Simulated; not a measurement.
# Magnetic state of Cs2MnCl4 from several starts, part 2 of 2

Wanted: the moments of Cs2MnCl4 and the energy of each order that was tried.

Plane-wave spin-polarised DFT; first run at PBE with U = 4 eV on Mn d; each input names its own settings.

So far, largest site moment (μB): step 2 (run 1 (ferro +)) 4.49; step 3 (run 2 (antiferro q=(0,0,1/2) +−)) 4.46.

In doubt: couplings from runs with rigid moments are approximate, which bears on exchange couplings and what follows from them.

## (4) Order 3, typed as antiferro q=(0,1/2,0) +−

Level of this step: PBE with U = 4 eV on Mn d; plane-wave spin-polarised DFT, collinear, PAW, self-consistent single point; PAW set soft_1.

A self-consistent run from these starting moments shows which magnetic state they lead to.

The shells start from the occupation matrices of the lowest run so far, in the hope that the orders share one orbital state.

This order needs a doubled cell of 14 atoms.

This run holds the same structure in another cell (b 9.240 → 18.480 Å, c 18.480 → 9.240 Å).

input.yaml reads:

```yaml
crystal:
  lattice:
    - [-2.570092195, 2.570092195, 8.49526363]
    - [5.14018439, -5.14018439, 16.99052726]
    - [2.570092195, 2.570092195, -8.49526363]
  atoms:
    - { symbol: Cs, position: [0.35680237, 0.178401185, 0.0] }
    - { symbol: Cs, position: [0.35680237, 0.678401185, 0.0] }
    - { symbol: Cs, position: [0.64319763, 0.321598815, 0.0] }
    - { symbol: Cs, position: [0.64319763, 0.821598815, 0.0] }
    - { symbol: Mn, position: [0.0, 0.0, 0.0], spin: 4.5 }
    - { symbol: Mn, position: [0.0, 0.5, 0.0], spin: -4.5 }
    - { symbol: Cl, position: [0.14851581, 0.074257905, 0.0] }
    - { symbol: Cl, position: [0.14851581, 0.574257905, 0.0] }
    - { symbol: Cl, position: [0.85148419, 0.425742095, 0.0] }
    - { symbol: Cl, position: [0.85148419, 0.925742095, 0.0] }
    - { symbol: Cl, position: [0.5, 0.0, 0.5] }
    - { symbol: Cl, position: [0.5, 0.5, 0.5] }
    - { symbol: Cl, position: [0.0, 0.25, 0.5] }
    - { symbol: Cl, position: [0.0, 0.75, 0.5] }
magnetization:
  spin_polarized: true
kpoints:
  mp_grid: { grid: [6, 3, 6] }
hamiltonian:
  xc: pbe
  hubbard:
    occupation_matrices:
      a2_more:
        matrix:
          - [0.9936, 0.0, 0.0, 0.0, 0.0]
          - [0.0, 0.998, 0.0, 0.0, 0.0]
          - [0.0, 0.0, 0.998, 0.0, 0.0]
          - [0.0, 0.0, 0.0, 0.9931, 0.0]
          - [0.0, 0.0, 0.0, 0.0, 0.998]
      a2_less:
        matrix:
          - [0.0985, 0.0, 0.0, 0.0, 0.0]
          - [0.0, 0.025, 0.0, 0.0, 0.0]
          - [0.0, 0.0, 0.025, 0.0, 0.0]
          - [0.0, 0.0, 0.0, 0.085, 0.0]
          - [0.0, 0.0, 0.0, 0.0, 0.0225]
    sites:
      - { site: 4, l: d, u_eff: 4.0, starting_ns: [{ spin: up, occupation_matrix: a2_more }, { spin: down, occupation_matrix: a2_less }] }
      - { site: 5, l: d, u_eff: 4.0, starting_ns: [{ spin: up, occupation_matrix: a2_less }, { spin: down, occupation_matrix: a2_more }] }
    projectors: ortho-atomic
  pseudopotentials: { kind: paw, paw: { folder: soft_1 } }
scf:
  occupations: { method: fermi_dirac, width: 0.05 }
  lower_state_search: "off"
checkpoint:
  write: ground.run
  compress: false
  write_wavefunctions: false
  write_every: 100000
```

Run with:

```sh
$ dft run input.yaml --threads 8 --pin off --max-ram 15360MiB --backend cpu --events-out ev --progress --plain --runs-dir out
```

Numbers of over 12 decimals in the logs are rounded to 6 here.

What it wrote:

```text
[...]
Crystal: 14 atoms, lattice volume = 448.915 Å³
Basis set: ecut = 420 eV, 8809 PW (Γ), FFT grids on a1+a3, a2+2a3, a3
Bands: 80, of which v1, the nominal top of the filled ones, is band 61 counted from 1 (60 counted from 0)
Symmetry: 4 space group operations
[...]
k-points: 34 of 108
[...]
Starting moments: Σ|m| = 9 μB on 2 of 14 sites
[...]
Free energy (F): -39139.094210 eV
[...]
Internal energy: -39139.094210 eV  (E = F + TS)
E sigma→0 (E₀):  -39139.094210 eV
Fermi energy:    5.266495 eV
[...]
--- Specified on-site occupations, and those of the state reported ---
  electrons in the specified blocks: 10.4734 specified, 10.4640 found
[...]
Occupation matrices written to <dir>
[key lines of the parts left out:]
SCF converged after 12 iterations
Magnetization: 0.0000 μB (61.0000 up, 61.0000 down)
```

It took 15 s on 8 threads of Arm Neoverse V2, shared host; peak memory 3 GiB; 1.9 min of CPU time.

Site moment by atom:

```csv
atom,site moment (μB)
Cs1,0.00
Cs2,0.00
Cs3,0.00
Cs4,0.00
Mn5,4.48
Mn6,-4.48
Cl7,0.02
Cl8,-0.02
Cl9,-0.02
Cl10,0.02
Cl11,0.03
Cl12,-0.03
Cl13,0.00
Cl14,0.00
```

The run ends antiferromagnetic, with moments up to 4.48 μB, 1.56 meV an atom below the first run in free energy.

## (5) Run 4 (ferro +)

The density is converged from the given moments; the state reached depends on that start.

An open shell under U can end in several orbital states, so this order is run again from the occupation matrices of the lowest run so far.

input.yaml reads:

```yaml
crystal:
  lattice:
    - [-2.570092195, 2.570092195, 8.49526363]
    - [2.570092195, -2.570092195, 8.49526363]
    - [2.570092195, 2.570092195, -8.49526363]
  atoms:
    - { symbol: Cs, position: [0.35680237, 0.35680237, 0.0] }
    - { symbol: Cs, position: [0.64319763, 0.64319763, 0.0] }
    - { symbol: Mn, position: [0.0, 0.0, 0.0], spin: 4.5 }
    - { symbol: Cl, position: [0.14851581, 0.14851581, 0.0] }
    - { symbol: Cl, position: [0.85148419, 0.85148419, 0.0] }
    - { symbol: Cl, position: [0.5, 0.0, 0.5] }
    - { symbol: Cl, position: [0.0, 0.5, 0.5] }
magnetization:
  spin_polarized: true
kpoints:
  mp_grid: { grid: [6, 6, 6] }
hamiltonian:
  xc: pbe
  hubbard:
    occupation_matrices:
      a2_more:
        matrix:
          - [0.9936, 0.0, 0.0, 0.0, 0.0]
          - [0.0, 0.998, 0.0, 0.0, 0.0]
          - [0.0, 0.0, 0.998, 0.0, 0.0]
          - [0.0, 0.0, 0.0, 0.9931, 0.0]
          - [0.0, 0.0, 0.0, 0.0, 0.998]
      a2_less:
        matrix:
          - [0.0985, 0.0, 0.0, 0.0, 0.0]
          - [0.0, 0.025, 0.0, 0.0, 0.0]
          - [0.0, 0.0, 0.025, 0.0, 0.0]
          - [0.0, 0.0, 0.0, 0.085, 0.0]
          - [0.0, 0.0, 0.0, 0.0, 0.0225]
    sites:
      - { site: 2, l: d, u_eff: 4.0, starting_ns: [{ spin: up, occupation_matrix: a2_more }, { spin: down, occupation_matrix: a2_less }] }
    projectors: ortho-atomic
  pseudopotentials: { kind: paw, paw: { folder: soft_1 } }
scf:
  occupations: { method: fermi_dirac, width: 0.05 }
  lower_state_search: "off"
checkpoint:
  write: ground.run
  compress: false
  write_wavefunctions: false
  write_every: 100000
```

What it wrote:

```text
[...]
Crystal: 7 atoms, lattice volume = 224.458 Å³
Basis set: ecut = 420 eV, 4413 PW (Γ), FFT grids on a1+a3, a2+a3, a3
Bands: 40, of which v1, the nominal top of the filled ones, is band 31 counted from 1 (30 counted from 0)
Symmetry: 16 space group operations
[...]
k-points: 30 of 216
[...]
Starting moments: Σ|m| = 4.5 μB on 1 of 7 sites
[...]
Free energy (F): -19569.536214 eV
[...]
Internal energy: -19569.536214 eV  (E = F + TS)
E sigma→0 (E₀):  -19569.536214 eV
Fermi energy:    5.270883 eV
[...]
--- Specified on-site occupations, and those of the state reported ---
  electrons in the specified blocks: 5.2367 specified, 5.2253 found
[...]
Occupation matrices written to <dir>
[key lines of the parts left out:]
SCF converged after 13 iterations
Magnetization: 5.0000 μB (33.0000 up, 28.0000 down)
```

It took 6.3 s on 8 threads; peak memory 1.1 GiB; 46 s of CPU time.

The run ends ferromagnetic, with moments up to 4.49 μB.

It ends on the same state as the earlier run of this order.

## (6) Energies of the orders

Lowest of the starts tried; no proof of the ground state. Ranking, by row:

```csv
typed order,final state,order kept,energy over the lowest (meV an atom),energy (meV a magnetic atom),largest moment (μB),net moment (μB a cell),atoms
"antiferro q=(0,0,1/2) +-",antiferromagnetic,yes,0,0,4.463,0,14
"antiferro q=(0,1/2,0) +-",antiferromagnetic,yes,1.289,9.022,4.476,0,14
ferro +,ferromagnetic,yes,2.845,19.91,4.49,5,7
```

## (7) Do the couplings give these energies?

Couplings from a run on the lowest state (rigid moments), the nearest shells, then any above a tenth of the largest J:

```csv
pair,distance (Å),mean J (meV),range within the shell (meV)
Mn–Mn,5.14,-2.89,0
Mn–Mn,7.27,-0.101,0
Mn–Mn,9.24,-0.00195,0
Mn–Mn,10.28,0.0107,0
```

With E = −Σ J e·e over ordered pairs, summed pair by pair out to 11.49 Å, the orders cost (meV a magnetic atom):

```csv
typed order,self-consistent,from the couplings
"antiferro q=(0,0,1/2) +-",0.0,0.0
"antiferro q=(0,1/2,0) +-",9.0,10.8
ferro +,19.9,23.2
```

## (8) What came out

```yaml
lowest_state_found: antiferromagnetic (typed antiferro q=(0,0,1/2) +−)
largest_site_moment_in_that_state: 4.46 μB
net_moment_a_cell_in_that_state: 0 μB
next_state: antiferromagnetic, 9.02 meV a magnetic atom higher
```

**Reading.** Of the runs that finished, the antiferromagnetic state from the start «antiferro q=(0,0,1/2) +−» lies lowest, with moments up to 4.46 μB, 9.0 meV a magnetic atom below the next, another antiferromagnetic state. The moments on Mn change by no more than 1 % between the orders, so they keep their size. The couplings rank the orders as the self-consistent runs do; the largest miss is 3.25 meV, on an order at 19.9 meV.

To bear in mind: Only 3 distinct end states were reached, which is no proof of the ground state: further patterns and wavevectors are not in the ranking. The cell is a computed entry of a database, at its computed volume; whether it is the phase that this substance takes at low temperature was not checked, so the results belong to this structure alone. The program's own search for lower states was off in the run that this rests on.

[Logs and program files are shortened in this print: banners, set-up blocks, solver, clock and traceback lines can be left out without a mark of their own.]

[Logs are printed without paths, hosts, clocks, repeated set-up lines and the standing remarks that a program may print on its own settings, such as how far it seeks lower states.]

[Hosts, paths, dates, database ids (printed as entryN), source tags and the programs' standing remarks are cut or masked in the printed files.]

[Where a cell is said to come from a database of computed structures, the database is the Materials Project.]
